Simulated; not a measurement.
# Which way do the moments of MnAu4 point?, part 2 of 2

Wanted: the anisotropy energy of MnAu4 on more than one mesh.

Plane-wave spin-polarised DFT; first run at PBEsol; each input names its own settings.

So far, kernel scale: step 3 (anisotropy on a 10×10×10 mesh) 1.01.

**4. Anisotropy on a 16×16×16 mesh (continued)**

Level of this step: PBEsol; plane-wave spin-polarised DFT, collinear, default PAW files, magnetocrystalline anisotropy from one run's states.

Force theorem, second variation; meV a cell from the first direction. Anisotropy, by row:

| x | y | z | energy (meV) | energy tetrahedra (meV) | beyond first order (meV) | spread (meV) | spread tetrahedra (meV) | on atom Mn1 (meV) | on atom Au2 (meV) | on atom Au3 (meV) | on atom Au4 (meV) | on atom Au5 (meV) |
| --- | --- | --- | --- | --- | --- | --- | --- | --- | --- | --- | --- | --- |
| 0 | 0 | 1 | 0 | 0 | 4.77e-4 | 0 | 0 | 0 | 0 | 0 | 0 | 0 |
| -0.7071 | 0.7071 | 0 | 0.08144 | 0.1294 | 6.30e-4 | 0.1654 | 0.3202 | -0.07144 | -0.08952 | 0.1637 | 0.1637 | -0.08952 |
| -0.9659 | 0.2588 | 0 | 0.08112 | 0.1222 | 6.60e-4 | 0.1678 | 0.2937 | -0.07095 | -0.1387 | 0.2123 | 0.2123 | -0.1387 |
| -0.9659 | -0.2588 | 0 | 0.08069 | 0.1229 | 6.54e-4 | 0.1514 | 0.2767 | -0.07103 | -0.01224 | 0.08549 | 0.08549 | -0.01224 |
| -0.5 | 0.5 | 0.7071 | 0.04018 | 0.06542 | 6.36e-4 | 0.1216 | 0.2161 | -0.03602 | -0.04496 | 0.08171 | 0.08171 | -0.04496 |
| 0.5 | -0.5 | 0.7071 | 0.04018 | 0.06542 | 6.36e-4 | 0.1228 | 0.2234 | -0.03602 | -0.04496 | 0.08171 | 0.08171 | -0.04496 |

The directions spread over 0.0814 meV a cell, the easiest of those tried, (0.00, 0.00, 1.00), lying 0° from the conventional c axis. The largest of the run's measures of uncertainty (scatter between sub-meshes where computed, gap between the sums, terms beyond first order) is 0.320 meV.

**5. Anisotropy on a 22×22×22 mesh**

Differences of this size are sensitive to the sampling, so the pass is repeated on another mesh.

Input file input.yaml:

```yaml
crystal:
  lattice:
    - [-3.2652766479, 3.2652766479, 2.0010586799]
    - [3.2652766479, -3.2652766479, 2.0010586799]
    - [3.2652766479, 3.2652766479, -2.0010586799]
  atoms:
    - { symbol: Mn, position: [0.0, 0.0, 0.0], spin: 4.0 }
    - { symbol: Au, position: [0.60154496, 0.79538826, 0.39693323] }
    - { symbol: Au, position: [0.79538826, 0.39845504, 0.1938433] }
    - { symbol: Au, position: [0.20461174, 0.60154496, 0.8061567] }
    - { symbol: Au, position: [0.39845504, 0.20461174, 0.60306677] }
magnetization:
  spin_polarized: true
kpoints:
  mp_grid: { grid: [14, 14, 14] }
hamiltonian:
  xc: pbesol
scf:
  occupations: { method: fermi_dirac, width: 0.1 }
  lower_state_search: "off"
output:
  eigenstates:
    nscf_kmesh: { grid: [22, 22, 22] }
    top_band: c92
    magnetocrystalline_anisotropy: {}
checkpoint:
  read: ground.run
```

Command:

```bash
$ dft run input.yaml --threads 4 --pin off --max-ram 8192MiB --backend cpu --events-out ev --progress --plain --runs-dir out
```

Numbers of over 12 decimals in the logs are rounded to 6 here.

The log of the run:

```text
[...]
Crystal: 5 atoms, lattice volume = 85.341 Å³
Basis set: ecut = 420 eV, 1671 PW (Γ)
Bands: 57, of which v1, the nominal top of the filled ones, is band 46 counted from 1 (45 counted from 0)
Symmetry: 8 space group operations
[...]
k-points: 376 of 2744
[...]
SCF iter   2: F=-55897.375964 eV  HF=-55897.375964 eV  |F-HF|=3.64e-10  |Δ(HF+E_count)|=   4.58e-8  Δρ=4.43e-7 (↑4.43e-7 ↓4.42e-7)  dr2=7.88e-10  dr2_m=4.13e-12  M=4.133 μB ∫|m|=4.472 μB  ethr=4.76e-12  ⟨swp⟩=6.8  Hψ=139380  notcnv=0
SCF 1 converged in 2 iterations: F = -55897.375964 eV  dr2 = 7.88e-10
[...]
Magnetocrystalline anisotropy: 0 of 1404 k-points coupled
Magnetocrystalline anisotropy: 116 of 1404 k-points coupled
[...]
Magnetocrystalline anisotropy: 1404 of 1404 k-points coupled
SCF converged after 2 iterations
Magnetization: 4.1335 μB (47.5667 up, 43.4333 down)
Absolute magnetization: 4.4775 μB (∫|ρ↑−ρ↓|, with the PAW one-centre terms)
[...]
Per-site moments (μB) at R_I (Å): [(3.997446, 1.178713), (0.025904, 1.175107), (0.025904, 1.175107), (0.025904, 1.175107), (0.025904, 1.175107)]
Free energy (F): -55897.375964 eV
[...]
Internal energy: -55897.323232 eV  (E = F + TS)
E sigma→0 (E₀):  -55897.349598 eV
Entropy (-TS):   -0.052732 eV (-10.546 meV/atom)
Fermi energy:    18.851716 eV
[...]
--- Band table (eV; the first three rows and the last of 752) ---
  k-point 0 ↑: bands = [... 42 lower, 16.6841, 16.7547, 17.1318, 17.1318, 19.9315, 20.4894, 20.4894, 21.1869, ... 7 higher]
  k-point 1 ↑: bands = [... 42 lower, 16.6087, 16.7126, 17.1535, 17.1905, 19.4338, 20.4479, 20.5407, 21.7552, ... 7 higher]
  k-point 2 ↑: bands = [... 42 lower, 16.6292, 16.6436, 17.2025, 17.2840, 18.7013, 20.3652, 20.6145, 22.7268, ... 7 higher]
  k-point 375 ↓: bands = [... 42 lower, 17.1092, 17.1092, 20.2577, 20.3288, 20.3288, 20.3384, 20.4703, 20.5847, ... 7 higher]
```

Wall time 28 min (4 threads of Arm Neoverse V1, shared host); peak memory 5.2 GiB.

Read from the output:

- free energy: -55897.3760 eV
- magnetization: 4.133 μB
- symmetry operations: 8
- final state: ferromagnetic
- kernel scale: 1.011
- Goldstone residual: 0.008754
- uniaxial constants K1, K2: 0.08038, -8.91e-4 meV
- K1, K2 by tetrahedra: 0.09998, 0.007519 meV

Force theorem, second variation; meV a cell from the first direction. Anisotropy, by row:

| x | y | z | energy (meV) | energy tetrahedra (meV) | beyond first order (meV) | spread (meV) | spread tetrahedra (meV) | on atom Mn1 (meV) | on atom Au2 (meV) | on atom Au3 (meV) | on atom Au4 (meV) | on atom Au5 (meV) |
| --- | --- | --- | --- | --- | --- | --- | --- | --- | --- | --- | --- | --- |
| 0 | 0 | 1 | 0 | 0 | 4.79e-4 | 0 | 0 | 0 | 0 | 0 | 0 | 0 |
| -0.7071 | 0.7071 | 0 | 0.08003 | 0.1095 | 6.34e-4 | 0.06984 | 0.1878 | -0.0717 | -0.08562 | 0.1588 | 0.1588 | -0.08562 |
| -0.9659 | 0.2588 | 0 | 0.07943 | 0.1062 | 6.61e-4 | 0.06872 | 0.1827 | -0.07129 | -0.1359 | 0.2083 | 0.2083 | -0.1359 |
| -0.9659 | -0.2588 | 0 | 0.07901 | 0.1068 | 6.55e-4 | 0.06944 | 0.1716 | -0.07139 | -0.01388 | 0.08593 | 0.08593 | -0.01388 |
| -0.5 | 0.5 | 0.7071 | 0.0401 | 0.05236 | 6.38e-4 | 0.03953 | 0.1168 | -0.03612 | -0.0426 | 0.07944 | 0.07944 | -0.0426 |
| 0.5 | -0.5 | 0.7071 | 0.0401 | 0.05236 | 6.38e-4 | 0.04053 | 0.1168 | -0.03612 | -0.0426 | 0.07944 | 0.07944 | -0.0426 |

The directions spread over 0.0800 meV a cell, the easiest of those tried, (0.00, 0.00, 1.00), lying 0° from the conventional c axis. The largest of the run's measures of uncertainty (scatter between sub-meshes where computed, gap between the sums, terms beyond first order) is 0.188 meV.

**6. Convergence**

| mesh | range of energies (meV a cell) | easiest, from c (°) | time |
| --- | --- | --- | --- |
| 10×10×10 | 0.0129 | 0 | 2.9 min |
| 16×16×16 | 0.0814 | 0 | 7.3 min |
| 22×22×22 | 0.0800 | 0 | 28 min |

**7. What came out**

| Quantity | Value |
| --- | --- |
| easiest direction tried | (0.00, 0.00, 1.00) |
| angle of the lowest from c | 0° |
| spread of the directions' energies | 0.0800 meV a cell |

What this shows: On the finest mesh the easiest of the directions tried lies 0° from the c axis, and turning to the hardest one tried costs 0.0800 meV a cell of 5 atoms; the run's largest measure of uncertainty is 0.188 meV. Between the last two meshes the direction of the smeared sum stays and the size goes from 0.0814 to 0.0800 meV. Both sums on all meshes give this direction, though the scatter between sub-meshes is large.

**Limits.** The anisotropy comes from the force theorem. The anisotropy from dipole–dipole forces, which matters for large moments, is not included. The cell is a computed entry of a database, at its computed volume; whether it is the phase that this substance takes at low temperature was not checked, so the results belong to this structure alone. The program's own search for lower states was off in the run that this rests on.

[Logs and program files are shortened in this print: banners, set-up blocks, solver, clock and traceback lines can be left out without a mark of their own.]

[Logs are printed without paths, hosts, clocks, repeated set-up lines and the standing remarks that a program may print on its own settings, such as how far it seeks lower states.]

[Hosts, paths, dates, database ids (printed as entryN), source tags and the programs' standing remarks are cut or masked in the printed files.]

[Where a cell is said to come from a database of computed structures, the database is the Materials Project.]
